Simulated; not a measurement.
# P_O (+1) in a 80-atom cell of Al2O3 (R-3c), part 2 of 2

One charge state (+1) of a substitutional impurity in Al2O3 (R-3c), run in a cell of 80 host atoms with 1 O taken out and 1 P put in.

Plane-wave PAW DFT, PBEsol; relaxation and single points of a defect supercell at fixed charge in a uniform background.

So far: Set-up; Geometry, PBEsol.

## Step 3: Single point on the relaxed structure

Level of this step: plane-wave PAW DFT, PBEsol; single point of a charged defect supercell on the structure relaxed with PBEsol; PAW set soft_1.

Defect states can disperse in a cell of this size, so the energy is taken again at a 2×2×2 shifted mesh, on the relaxed structure. This run also reports how far each state near the gap is spread, and the spin density at the nuclei.

The sampling is now a 2×2×2 shifted mesh.

The input, qp1_M2.point/input.yaml:

```yaml
crystal:
  checkpoint: "../qp1_M2.relax.run"
  host: checkpoint
total_charge: 1
basis:
  ecutwfc: 420
  xc_grid: 2
hamiltonian:
  xc: pbesol
  pseudopotentials: { kind: paw, paw: { folder: soft_1 }, xc_functional: pbe }
kpoints:
  mp_grid: { grid: [2, 2, 2], shift: [0.5, 0.5, 0.5] }
magnetization:
  spin_polarized: true
  initial_magnetization: 2
  spin_locking: { lock_magnetization: hard }
scf:
  occupations: { method: fermi_dirac, width: 0.01 }
  max_iter: 100
output:
  forces: true
  eigenvalues: true
  charged_corrections:
    epsilon: [3.29, 3.29, 3.26]
    static_epsilon: [9.66, 9.66, 11.75]
    defect_position: [0.625, 0.277916, 0.472084]
  eigenstates: { localisation: true }
  populations: true
  efg: {}
checkpoint:
  read: "../qp1_M2.relax.run"
  write: "../qp1_M2.point.run"
  compress: false
  write_wavefunctions: false
  write_every: 100000
```

On the command line:

```
dft run input.yaml --threads 4 --pin off --max-ram 7536MiB --backend cpu --events-out ev --progress --plain --runs-dir out
```

Numbers of over 12 decimals in the logs are rounded to 6 here.

The log of the run:

```text
[...]
crystal.checkpoint: the structure is that of <dir>, a `relax` run, at its step 7: its result, under pbesol at a charge of 1 e; 80 atoms read, 0 with a starting moment; crystal.structure_sha256 for this input is
[...]
Crystal: 80 atoms, lattice volume = 684.717 Å³
Basis set: ecut = 420 eV, 13355 PW (Γ), exchange–correlation on 144×144×144 points (8 copies of the dense FFT grid, shifted against one another)
Bands: 272, of which v1, the nominal top of the filled ones, is band 191 counted from 1 (190 counted from 0)
Symmetry: 1 space group operations
[...]
k-points: 4 of 8 (time reversal used)
[...]
Starting moments: Σ|m| = 2 μB on 80 of 80 sites; this step starts from the density that it was given
[...]
SCF iter   7: F=-44012.078616 eV  HF=-44012.078616 eV  |F-HF|=5.27e-9  |Δ(HF+E_count)|=   1.04e-8  Δρ=7.11e-7 (↑7.11e-7 ↓7.03e-7)  dr2=1.07e-8  dr2_m=1.09e-10  M=2.000 μB ∫|m|=2.074 μB  ethr=1.53e-11  ⟨swp⟩=3.0  Hψ=4888  notcnv=0
SCF 1 converged in 7 iterations: F = -44012.078616 eV  dr2 = 1.07e-8
[...]
SCF converged after 7 iterations
Stability checked in part: among states of this total moment the steps that led to this state did not find it unstable. No probe was made; neither looks for a lower state of another moment (fixed_total_moment; see scf.lower_state_search)
Magnetization: 2.0000 μB (192.0000 up, 190.0000 down)
Absolute magnetization: 2.0759 μB (∫|ρ↑−ρ↓|, with the PAW one-centre terms)
[...]
Per-site moments (μB) at R_I (Å): [(6.983256944483947e-5, 0.754222), (0.00184379, 0.727400), (2.0413150329511606e-6, 0.765198), [... 77 left out ...]
Free energy (F): -44012.078616 eV
[...]
Internal energy: -44012.078616 eV  (E = F + TS)
E sigma→0 (E₀):  -44012.078616 eV
Fermi energy:    9.698476 (↑ 11.775248, ↓ 9.490977) eV
[...]
--- Forces (eV/Å), atoms counted from 1 ---
  atom   1  Al    -0.00405316    -0.00199773     0.00630918
  atom   2  Al    -0.01937625    -0.00104190     0.00512884
  [... 13 atoms left out ...]
  atom  16  O     -0.01001822    -0.00122992    -0.00843108
  [... 1 atom left out ...]
  atom  18  O     -0.00299074     0.01747727     0.00478130
  [... 22 atoms left out ...]
  atom  41  Al     0.01549316     0.01586255    -0.00595444
  [... 3 atoms left out ...]
  atom  45  O      0.00043516     0.00509423    -0.00139927
  [... 3 atoms left out ...]
  atom  49  P     -0.02357686     0.03852839     0.00137349
  [... 3 atoms left out ...]
  atom  53  Al     0.01321564    -0.02727524    -0.00397784
  atom  54  Al     0.01847424    -0.02296947     0.00421904
  [... 2 atoms left out ...]
  atom  57  O     -0.00317875     0.00087493     0.00097606
  [... 22 atoms left out ...]
  atom  80  O      0.00603843     0.00696614     0.00893281
  max |Σ_I F_I| component: 7.92e-7 eV/Å
--- PAW observables at the nuclei: V_zz in 10²¹ V/m², potentials from the cell's mean, atoms counted from 1 ---
  [... 2 lines on atoms farther from the defect left out ...]
  atom   2  Al V_zz =    -3.829573   η = 0.3928   by run symmetry: allowed
            electrostatic potential = -1232.525957 V   contact ρ = 10083.216989 e/Å³   contact ρ_s (e/Å³): all electrons -0.022551, valence -0.021777
  [... 26 lines on atoms farther from the defect left out ...]
  atom  16  O  V_zz =    -3.673051   η = 0.4651   by run symmetry: allowed
[...]
atom  18  O  V_zz =    -3.413290   η = 0.7186   by run symmetry: allowed
[...]
atom  41  Al V_zz =    -3.842147   η = 0.3897   by run symmetry: allowed
[...]
atom  45  O  V_zz =    -3.037911   η = 0.7008   by run symmetry: allowed
[...]
atom  49  P  V_zz =   -19.448995   η = 0.0414   by run symmetry: allowed
[...]
atom  53  Al V_zz =    -1.817171   η = 0.8788   by run symmetry: allowed
[...]
atom  54  Al V_zz =    -1.807517   η = 0.8861   by run symmetry: allowed
[...]
atom  57  O  V_zz =    -3.043674   η = 0.6975   by run symmetry: allowed
[...]
atom  80  O  V_zz =    -3.679346   η = 0.4611   by run symmetry: allowed
[...]
F Makov-Payne    = n/a  (the rows are of the electrons' constant alone; dft place-levels tells what screens the charge)
[...]
--- Band table (eV; the first three rows and the last of 8) ---
[...]
[... further k-points left out ...]
--- Löwdin populations: 80 sites ---
  site symbol       q [e]    m [muB]
     0     Al      1.7280    -0.0001
     1     Al      1.8810     0.0013
  [... 13 atoms left out ...]
    15      O      6.7487     0.0678
  [... 1 atom left out ...]
    17      O      6.7686     0.0156
  [... 22 atoms left out ...]
    40     Al      1.8812     0.0009
  [... 3 atoms left out ...]
    44      O      6.7501     0.0638
  [... 3 atoms left out ...]
    48      P      4.9053     1.2362
  [... 3 atoms left out ...]
    52     Al      1.8114     0.0467
    53     Al      1.8113     0.0470
  [... 2 atoms left out ...]
    56      O      6.7502     0.0634
  [... 22 atoms left out ...]
    79      O      6.7486     0.0683
  spilling = 0.007980 (of n_electrons = 382.000000)
```

Elapsed: 4.1 min, on 4 threads of Arm Neoverse N1, shared host; peak memory 3.9 GiB.

Under PBEsol at a 2×2×2 shifted mesh the largest force component on this structure is 0.04 eV/Å.

States next to the filling edge at the first k-point, on the run's own zero (eigenstates.tsv). The participation number counts the atoms that a state is spread over, of 80; bands count from 0.

```csv
spin,band,energy (eV),occupation,participation,largest share on,share
down,184,7.407,1.00,41.2,O46,0.04
down,185,7.419,1.00,31.7,O75,0.06
down,186,7.456,1.00,41.6,O80,0.05
down,187,7.553,1.00,42.3,O10,0.04
down,188,7.578,1.00,47.8,O80,0.04
down,189,9.023,1.00,6.1,P49,0.37
down,190,10.025,0.00,4.7,P49,0.43
down,191,10.586,0.00,3.4,P49,0.52
down,192,14.131,0.00,78.6,O7,0.02
down,193,15.544,0.00,77.3,O7,0.02
down,194,16.054,0.00,17.4,P49,0.16
up,186,7.432,1.00,42.3,O58,0.04
up,187,7.539,1.00,41.1,O10,0.04
up,188,7.559,1.00,48.4,O79,0.03
up,189,8.700,1.00,6.6,P49,0.35
up,190,9.087,1.00,5.6,P49,0.39
up,191,9.431,1.00,3.8,P49,0.49
up,192,14.111,0.00,78.6,O7,0.02
up,193,15.489,0.00,57.6,P49,0.06
up,194,15.636,0.00,16.6,P49,0.17
up,195,15.905,0.00,12.1,P49,0.23
up,196,16.301,0.00,30.8,P49,0.13
```

Under PBEsol at the first k-point of a 2×2×2 shifted mesh, the highest filled state is spin up, spread over 4 of 80 atoms, and the lowest empty one, 0.59 eV above it, is spin down, spread over 5 of 80 atoms.

Löwdin populations of the atoms near the centre, and their excess over far atoms of the same element, which can also hold differences between inequivalent host sites (the log counts sites from 0):

```csv
atom,distance from the centre (Å),electrons,excess
P49,0.24,4.905,-
Al53,2.14,1.811,0.076
Al54,2.14,1.811,0.076
Al2,2.23,1.881,0.146
Al41,2.24,1.881,0.146
O16,2.52,6.749,-0.021
O80,2.52,6.749,-0.021
O57,2.69,6.750,-0.020
```

The largest moments in the atoms' spheres: P49 0.56, O80 0.06, O47 0.06, O16 0.06, O45 0.06, O65 0.06 μB.

Contact couplings A = (2/3) μ0 ge μB gN μN ρs / (2S h), for each element's most abundant magnetic isotope:

| atom | isotope | distance from the centre (Å) | contact spin density (e/Å³) | A (MHz) |
| --- | --- | --- | --- | --- |
| P49 | 31P | 0.24 | 0.621 | 83.3 |
| Al54 | 27Al | 2.14 | 0.406 | 35.1 |
| Al53 | 27Al | 2.14 | 0.406 | 35.0 |
| O45 | 17O | 2.69 | 0.397 | -17.9 |
| O57 | 17O | 2.69 | 0.395 | -17.7 |
| O80 | 17O | 2.52 | 0.304 | -13.7 |
| O16 | 17O | 2.52 | 0.302 | -13.5 |
| O47 | 17O | 2.79 | 0.218 | -9.8 |
| O65 | 17O | 2.79 | 0.215 | -9.7 |
| O26 | 17O | 2.93 | 0.209 | -9.4 |

From the caveats of place-levels on the PBEsol run of this state at a 2×2×2 shifted mesh, each cut to its opening words:

- charge +1 (2 μB): its displacements don't fall off away from the defect: farther atoms stand 0.018 Å off the host's places

## Step 4: Results

```yaml
charge: +1
total_moment: 2.00 μB, locked in the input
energy_over_the_lowest_state_of_this_charge_uncorrected: 0.61 eV
energy_gained_in_the_first_finished_relaxation_of_this_state_as_set_up: 7.35 eV, from the randomly displaced start
largest_displacement_from_the_ideal_sites: 0.38 Å
neighbours_of_p49: Al 2.13, Al 2.13, Al 2.32, Al 2.33, O 2.65, O 2.65 Å
correction_by_place_levels_image_charge_and_alignment_pbesol: 0.36 eV
move_of_p49_off_its_site: 0.24 Å
highest_filled_state_at_the_first_k_point: spin up, spread over 4 of 80 atoms
lowest_empty_state_at_the_first_k_point: 0.59 eV above it, spin down, spread over 5 of 80 atoms
largest_contact_hyperfine_coupling: 83 MHz (31P, P49)
```

At charge +1 the cell relaxes by 7.35 eV from its start (a figure that depends in part on that start) in its first finished relaxation; after the last one (PBEsol) atoms stand up to 0.38 Å from the ideal sites; at the first k-point the highest filled state is spread over 4 of 80 atoms and the lowest empty one lies 0.59 eV above it. place-levels (PBEsol) holds charge +1 at 0 μB (lowest) and 2 μB (0.66 eV over the lowest), and puts (+1/0) at 2.62 eV above the valence top, with a gap of 6.04 eV. Another run of this charge, with another spin or start, lies 0.61 eV lower under PBEsol at a 2×2×2 shifted mesh, so this is not the ground state. The energy fell by 7.353 eV from the randomly displaced start; against the sites as typed, Al41 ends farthest off, by 0.38 Å, once the mean shift is taken out. Keep in mind: PBEsol makes the gap too small and tends to spread out bound carriers.

[Logs are printed without paths, hosts, clocks, repeated set-up lines and the standing remarks that a program may print on its own settings, such as how far it seeks lower states.]

[Hosts, paths, dates, database ids (printed as entryN), source tags and the programs' standing remarks are cut or masked in the printed files.]

[A defect's name tells the site on which it was built; relaxed atoms can leave that site.]

[For some hosts the program warned that the k-mesh of the response run may be too coarse for force constants and the static dielectric constant; such warnings are not shown here.]
